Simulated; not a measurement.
## AlH3 (R-3c): V_H, q = −1

How does the lattice of AlH3 (R-3c) respond to V_H at charge −1, and which states lie at the filling edge? The model is a cell of 64 host atoms with 1 H taken out.

Program: an electronic-structure code. Level of theory: plane-wave PAW DFT, PBEsol and HSE06 form with 0.15 exact exchange; relaxation and single points of a defect supercell at fixed charge in a uniform background. Results are calculated unless marked as measured.

This is a report of a sequence of runs, with most program output left out.

In doubt: a hybrid run on one k-point (steps 4, 5, 6), which bears on gaps, levels and energies.

## (1) The starting structure

The cell holds 63 atoms: 16 Al and 47 H. Cell: a = 9.317 Å, b = 9.317 Å, c = 9.317 Å, α = 55.6°, β = 55.6°, γ = 55.6°. It derives from AlH3 (space group R-3c). Nearest the centre at fractional (0.375, 0.549, 0.701): Al25 at 1.72 Å, Al57 at 1.72 Å, H28 at 2.42 Å, H23 at 2.42 Å, H30 at 2.42 Å, H13 at 2.42 Å, H27 at 2.46 Å, H55 at 2.46 Å. The cell carries charge −1.

As a file:

```xyz
63
Lattice="4.3455 2.5088 7.8505 -4.3455 2.5088 7.8505 0.0000 -5.0177 7.8505" Properties=species:S:1:pos:R:3 pbc="T T T"
Al    0.0000    0.0000    5.8878
Al    0.0000    0.0000    0.0000
H    -0.7552    1.2008    4.9065
H     1.4175    0.0536    4.9065
H     0.6623    1.2544    6.8691
H    -1.4175   -0.0536    6.8691
H     0.7552   -1.2008    6.8691
H    -0.6623   -1.2544    4.9065
Al    0.0000   -2.5088    9.8131
Al    0.0000   -2.5088    3.9252
H    -0.7552   -1.3080    8.8318
H     1.4175   -2.4552    8.8318
H     0.6623   -1.2544   10.7944
H    -1.4175   -2.5625   10.7944
H     0.7552   -3.7097   10.7944
H    -0.6623   -3.7633    8.8318
Al   -2.1727    1.2544    9.8131
Al   -2.1727    1.2544    3.9252
H    -2.9279    2.4552    8.8318
H    -0.7552    1.3080    8.8318
H    -1.5104    2.5088   10.7944
H    -3.5903    1.2008   10.7944
H    -1.4175    0.0536   10.7944
H    -2.8351    0.0000    8.8318
Al   -2.1727   -1.2544   13.7383
Al   -2.1727   -1.2544    7.8505
H    -2.9279   -0.0536   12.7570
H    -1.5104    0.0000   14.7196
H    -3.5903   -1.3080   14.7196
H    -1.4175   -2.4552   14.7196
H    -2.8351   -2.5088   12.7570
Al    2.1727    1.2544    9.8131
Al    2.1727    1.2544    3.9252
H     1.4175    2.4552    8.8318
H     3.5903    1.3080    8.8318
H     2.8351    2.5088   10.7944
H     0.7552    1.2008   10.7944
H     2.9279    0.0536   10.7944
H     1.5104    0.0000    8.8318
Al    2.1727   -1.2544   13.7383
Al    2.1727   -1.2544    7.8505
H     1.4175   -0.0536   12.7570
H     3.5903   -1.2008   12.7570
H     2.8351    0.0000   14.7196
H     0.7552   -1.3080   14.7196
H     2.9279   -2.4552   14.7196
H     1.5104   -2.5088   12.7570
Al    0.0000    2.5088   13.7383
Al    0.0000    2.5088    7.8505
H    -0.7552    3.7097   12.7570
H     1.4175    2.5625   12.7570
H     0.6623    3.7633   14.7196
H    -1.4175    2.4552   14.7196
H     0.7552    1.3080   14.7196
H    -0.6623    1.2544   12.7570
Al    0.0000    0.0000   17.6635
Al    0.0000    0.0000   11.7757
H    -0.7552    1.2008   16.6822
H     1.4175    0.0536   16.6822
H     0.6623    1.2544   18.6448
H    -1.4175   -0.0536   18.6448
H     0.7552   -1.2008   18.6448
H    -0.6623   -1.2544   16.6822
```

The host's dielectric constants go in as inputs: (4.97, 4.97, 5.17) for the electrons alone, (11.61, 11.61, 14.44) with the ions, computed on the host (DFPT, PBEsol).

The cell's shortest repeat is 8.7 Å.

## (2) Relaxation, PBEsol

Random displacements of about 0.08 Å break the site symmetry at the start, so that the relaxation can reach a distorted minimum if there is one. Forces are taken at the zone centre alone. The cell holds 1 electron more than the neutral one, with a uniform background that keeps it neutral on the whole.

A first try with fixed occupations did not converge (100 cycles in all, 1.9 s). This run has a Fermi–Dirac width of 0.01 eV.

Input file qm1.relax_smeared/input.yaml:

```yaml
crystal:
  lattice:
    - [2.17272665, 1.25442433, 3.92522725]
    - [-2.17272665, 1.25442433, 3.92522725]
    - [0.0, -2.50884861, 3.92522727]
  atoms:
    - { symbol: Al, position: [0.5, 0.5, 0.5] }
    - { symbol: Al, position: [0.0, 0.0, 0.0] }
    - { symbol: H, position: [0.402412, 0.75, 0.097588] }
    - { symbol: H, position: [0.75, 0.097588, 0.402412] }
    - { symbol: H, position: [0.902412, 0.597588, 0.25] }
    - { symbol: H, position: [0.25, 0.902412, 0.597588] }
    - { symbol: H, position: [0.597588, 0.25, 0.902412] }
    - { symbol: H, position: [0.097588, 0.402412, 0.75] }
  supercell: [2, 2, 2]
  defects: [{ vacancy: 27 }]
total_charge: -1
basis:
  ecutwfc: 420
  xc_grid: 2
hamiltonian:
  xc: pbesol
kpoints:
  mp_grid: { grid: [1, 1, 1] }
scf:
  occupations: { method: fermi_dirac, width: 0.01 }
  max_iter: 100
output:
  forces: true
  charged_corrections:
    epsilon: [4.97, 4.97, 5.17]
    static_epsilon: [11.61, 11.61, 14.44]
    defect_position: [0.375, 0.55869, 0.69131]
relax:
  f_tol: 0.02
  max_steps: 60
  random_displacement: { amplitude: 0.08, seed: 7662 }
checkpoint:
  write: "../qm1.relax_smeared.run"
  compress: false
  write_wavefunctions: true
  write_every: 100000
```

Launch:

```sh
> dft run input.yaml --threads 32 --pin off --max-ram 131891MiB --backend cuda --events-out ev --progress --plain --runs-dir out
```

Wall time 3.6 s (1 × NVIDIA GB200 with 32 threads of Arm Neoverse V2, shared host); peak memory 1.2 GiB; 18 s of CPU time.

Relaxation path:

```csv
step,energy less that of the first step (eV),largest force component (eV/Å)
1,0.0000,1.6298
2,-1.4243,0.5912
3,-1.8079,0.5337
4,-1.8775,0.7003
5,-2.0208,0.1320
6,-2.0456,0.0967
7,-2.0531,0.0286
8,-2.0540,0.0109
```

The atoms that moved most (Å, from the sites as typed, ahead of the random displacement, the mean shift of all atoms taken out):

```csv
atom,dx,dy,dz,length
Al57,-0.135,-0.216,0.176,0.309
Al25,0.253,0.008,-0.175,0.307
H29,0.140,-0.041,-0.077,0.165
H37,-0.035,-0.138,0.075,0.161
H22,-0.079,0.056,-0.050,0.109
H53,-0.010,0.096,0.049,0.108
H28,0.072,0.048,-0.003,0.086
H23,-0.074,-0.038,0.001,0.084
```

The largest force component ends at 0.0109 eV/Å, within the tolerance of 0.02 eV/Å. The energy fell by 2.05 eV, counted from the randomly displaced start.

Neighbours of the ideal centre at the end:

```csv
atom,distance (Å)
Al57,1.408
Al25,1.420
H23,2.414
H28,2.423
H13,2.429
H30,2.442
H14,2.472
H45,2.478
H42,2.480
H31,2.485
H55,2.489
H27,2.492
```

## (3) Single point on the relaxed structure

The energy is taken again at one point at (¼, ¼, ¼), on the same structure. This run also reports how far each state near the gap is spread.

The sampling is now one point at (¼, ¼, ¼).

Input file qm1.semi/input.yaml:

```yaml
crystal:
  checkpoint: "../qm1.relax_smeared.run"
  host: checkpoint
total_charge: -1
basis:
  ecutwfc: 420
  xc_grid: 2
hamiltonian:
  xc: pbesol
kpoints:
  mp_grid: { grid: [1, 1, 1], shift: [0.25, 0.25, 0.25] }
scf:
  occupations: { method: fermi_dirac, width: 0.01 }
  max_iter: 100
output:
  forces: true
  charged_corrections:
    epsilon: [4.97, 4.97, 5.17]
    static_epsilon: [11.61, 11.61, 14.44]
    defect_position: [0.375, 0.55869, 0.69131]
  eigenvalues: true
  eigenstates: { localisation: true }
checkpoint:
  read: "../qm1.relax_smeared.run"
  write: "../qm1.semi.run"
  compress: false
  write_wavefunctions: false
  write_every: 100000
```

Wall time 1.6 s (1 × NVIDIA GB200 with 32 threads); peak memory 1.2 GiB.

Under PBEsol at one point at (¼, ¼, ¼) the largest force component on this structure is 0.13 eV/Å, so it isn't at rest in these settings.

From eigenstates.tsv, first k-point; energies on the run's zero. The participation number counts the atoms that a state is spread over, of 63; bands count from 0.

```csv
spin,band,energy (eV),occupation,participation,largest share on,share
both,42,1.104,2.00,37.8,H23,0.05
both,43,1.133,2.00,34.4,H12,0.06
both,44,1.163,2.00,25.3,H4,0.08
both,45,1.281,2.00,36.1,H27,0.05
both,46,1.348,2.00,23.5,H35,0.10
both,47,3.131,2.00,10.6,Al57,0.20
both,48,4.548,0.00,47.7,Al2,0.04
both,49,5.062,0.00,59.8,Al57,0.02
both,50,5.103,0.00,59.8,Al17,0.02
both,51,5.186,0.00,57.6,Al9,0.03
both,52,5.980,0.00,54.3,Al2,0.03
```

Under PBEsol at one point at (¼, ¼, ¼), the highest filled state is spread over 11 of 63 atoms, and the lowest empty one, 1.42 eV above it, is spread over 48 of 63 atoms.

## (4) Geometry, HSE06 form with 0.15 exact exchange

A change of functional changes the forces, most of all where a carrier localises, so the structure is relaxed again under HSE06 form with 0.15 exact exchange.

The sampling is now the zone centre alone.

Input file qm1.hrelax/input.yaml:

```yaml
crystal:
  checkpoint: "../qm1.relax_smeared.run"
  host: checkpoint
total_charge: -1
basis:
  ecutwfc: 420
  xc_grid: 2
hamiltonian:
  xc: { preset: hse06, exx: 0.15 }
kpoints:
  mp_grid: { grid: [1, 1, 1] }
scf:
  occupations: { method: fermi_dirac, width: 0.01 }
  max_iter: 100
output:
  forces: true
  charged_corrections:
    epsilon: [4.97, 4.97, 5.17]
    static_epsilon: [11.61, 11.61, 14.44]
    defect_position: [0.375, 0.55869, 0.69131]
relax:
  f_tol: 0.03
  max_steps: 40
  escape_saddle: false
checkpoint:
  read: "../qm1.relax_smeared.run"
  write: "../qm1.hrelax.run"
  compress: false
  write_wavefunctions: true
  write_every: 100000
```

The job ended after 5.6 s (1 × NVIDIA GB200 with 32 threads; peak memory 1.4 GiB).

Relaxation path:

```csv
step,energy less that of the first step (eV),largest force component (eV/Å)
1,0.0000,0.1309
2,-0.1084,0.0303
3,-0.0988,0.2450
4,-0.1134,0.0095
```

Relaxation step 3 was tried and not accepted.

The atoms that moved most (Å):

```csv
atom,dx,dy,dz,length
H28,-0.046,-0.005,0.009,0.047
H23,0.026,0.038,-0.006,0.046
H54,0.023,0.039,0.001,0.045
H53,0.019,-0.040,-0.003,0.045
H22,0.026,-0.036,0.003,0.044
H30,0.022,0.038,-0.001,0.044
H45,0.027,-0.033,0.010,0.044
H60,-0.044,0.000,-0.001,0.044
```

The largest force component ends at 0.0095 eV/Å, within the tolerance of 0.03 eV/Å. The energy fell by 0.11 eV.

The atoms nearest to the centre after the run:

```csv
atom,distance (Å)
Al57,1.408
Al25,1.420
H13,2.403
H30,2.416
H23,2.431
H28,2.440
H42,2.447
H31,2.452
H55,2.494
H27,2.497
H14,2.498
H45,2.504
```

## (5) Levels and charges at this geometry

This run also reports how far each state near the gap is spread.

Input file qm1.hyb/input.yaml:

```yaml
crystal:
  checkpoint: "../qm1.hrelax.run"
  host: checkpoint
total_charge: -1
basis:
  ecutwfc: 420
  xc_grid: 2
hamiltonian:
  xc: { preset: hse06, exx: 0.15 }
kpoints:
  mp_grid: { grid: [1, 1, 1] }
scf:
  occupations: { method: fermi_dirac, width: 0.01 }
  max_iter: 100
output:
  forces: true
  charged_corrections:
    epsilon: [4.97, 4.97, 5.17]
    static_epsilon: [11.61, 11.61, 14.44]
    defect_position: [0.375, 0.55869, 0.69131]
  eigenvalues: true
  eigenstates: { localisation: true }
checkpoint:
  read: "../qm1.hrelax.run"
  write: "../qm1.hyb.run"
  compress: false
  write_wavefunctions: false
  write_every: 100000
```

It took 2.5 s on 1 × NVIDIA GB200 with 32 threads; peak memory 1.4 GiB; 7 s of CPU time.

Under HSE06 form with 0.15 exact exchange at the zone centre alone, the highest filled state is spread over 9 of 63 atoms, and the lowest empty one, 1.24 eV above it, is spread over 49 of 63 atoms.

## (6) A faulty input

The same state is set up once more, with less care.

Input file qm1.hyb.try0/input.yaml:

```yaml
crystal:
  lattice:
    - [4.34545329, 2.50884866, 7.85045451]
    - [-4.34545329, 2.50884866, 7.85045451]
    - [0.0, -5.01769722, 7.85045454]
  atoms:
    - { symbol: Al, position: [0.249828, 0.250656, 0.25063] }
    - { symbol: Al, position: [0.006107, -0.005436, -0.005491] }
[... 10 atom lines left out ...]
    - { symbol: H, position: [0.448844, 0.296876, 0.63219] }
    - { symbol: H, position: [0.123497, 0.448106, 0.802792] }
[... 8 atom lines left out ...]
    - { symbol: H, position: [0.292816, 0.630029, 0.452229] }
[... 1 atom line left out ...]
    - { symbol: Al, position: [0.272532, 0.714155, 0.741729] }
[... 1 atom line left out ...]
    - { symbol: H, position: [0.199686, 0.880405, 0.545032] }
    - { symbol: H, position: [0.457177, 0.79856, 0.620682] }
[... 1 atom line left out ...]
    - { symbol: H, position: [0.300984, 0.618618, 0.954015] }
    - { symbol: H, position: [0.049619, 0.697025, 0.878105] }
[... 10 atom lines left out ...]
    - { symbol: H, position: [0.700179, 0.372687, 0.553786] }
[... 2 atom lines left out ...]
    - { symbol: H, position: [0.626242, 0.448072, 0.802753] }
[... 9 atom lines left out ...]
    - { symbol: H, position: [0.550112, 0.705709, 0.370438] }
[... 1 atom line left out ...]
    - { symbol: Al, position: [0.477233, 0.509137, 0.536833] }
[... 5 atom lines left out ...]
    - { symbol: H, position: [0.550318, 0.700631, 0.873234] }
  host:
    repeats: [2, 2, 2]
    atoms:
      - { symbol: Al, position: [0.5, 0.5, 0.5] }
      - { symbol: Al, position: [0.0, 0.0, 0.0] }
      # ... 6 more atoms of the perfect host
total_charge: -1
basis:
  ecutwfc: 420
  xc_grid: 2
hamiltonian:
  xc: { preset: hse06, exx: 0.15 }
kpoints:
  mp_grid: { grid: [1, 1, 1] }
scf:
  occupations: { method: fermi_dirac, width: 0.01 }
  exx: { singularity: none }
  max_iter: 100
output:
  forces: true
  charged_corrections:
    epsilon: [4.97, 4.97, 5.17]
    static_epsilon: [11.61, 11.61, 14.44]
    defect_position: [0.375, 0.55869, 0.69131]
  eigenvalues: true
```

Run time: 2 s. Hardware: 1 × NVIDIA GB200 with 32 threads; peak memory 1.3 GiB; 5.9 s of CPU time.

The run finished. A setting was moved off its sound value on purpose, so it serves as a test and not as the result.

The fault put into the input: no treatment of the exchange singularity.

What was changed: scf.exx.singularity = "none".

Its energy stands 1.523 eV below that of the sound run.

## (7) Outcome

```
charge                                                                                             : −1
total moment                                                                                       : none, the run has no spin polarisation
energy gained in the first finished relaxation of this state as set up                             : 2.05 eV, from the randomly displaced start
largest displacement from the ideal sites (HSE06 form with 0.15 exact exchange)                    : 0.31 Å, counted against the far atoms
atoms nearest to the centre (HSE06 form with 0.15 exact exchange)                                  : Al 1.41, Al 1.42, H 2.40, H 2.42, H 2.43, H 2.44, H 2.45, H 2.45, H 2.49, H 2.50, H 2.50 Å
highest filled state at the first k-point (PBEsol, one point at (¼, ¼, ¼))                         : spread over 11 of 63 atoms
lowest empty state at the first k-point (PBEsol, one point at (¼, ¼, ¼))                           : 1.42 eV above it, spread over 48 of 63 atoms
highest filled state at the first k-point (HSE06 form with 0.15 exact exchange, zone centre alone) : spread over 9 of 63 atoms
lowest empty state at the first k-point (HSE06 form with 0.15 exact exchange, zone centre alone)   : 1.24 eV above it, spread over 49 of 63 atoms
```

What this shows: At charge −1 the cell relaxes by 2.05 eV from its start (a figure that depends in part on that start) in its first finished relaxation; after the last one (HSE06 form with 0.15 exact exchange) atoms stand up to 0.31 Å from the ideal sites; at the first k-point (PBEsol, one point at (¼, ¼, ¼)) the highest filled state is spread over 11 of 63 atoms and the lowest empty one lies 1.42 eV above it. The energy fell by 2.054 eV from the randomly displaced start; against the sites as typed, Al57 ends farthest off, by 0.31 Å, once the mean shift is taken out. Under PBEsol at one point at (¼, ¼, ¼) the largest force component on this structure is 0.13 eV/Å, so it isn't at rest in these settings. Under HSE06 form with 0.15 exact exchange, first to last step the energy falls by 0.113 eV; the largest move, 0.047 Å, is that of H28 and 1 other atom alike. Fixed occupations did not converge here, and a width of 0.01 eV did. What this leaves open (HSE06 form with 0.15 exact exchange results): sampling at the zone centre alone can move energies of charged and open-shell states by tenths of an eV or more in cells of this size; the images are only 8.7 Å apart.

[Logs are printed without paths, hosts, clocks, repeated set-up lines and the standing remarks that a program may print on its own settings, such as how far it seeks lower states.]

[Hosts, paths, dates, database ids (printed as entryN), source tags and the programs' standing remarks are cut or masked in the printed files.]

[A defect's name tells the site on which it was built; relaxed atoms can leave that site.]

[For some hosts the program warned that the k-mesh of the response run may be too coarse for force constants and the static dielectric constant; such warnings are not shown here.]
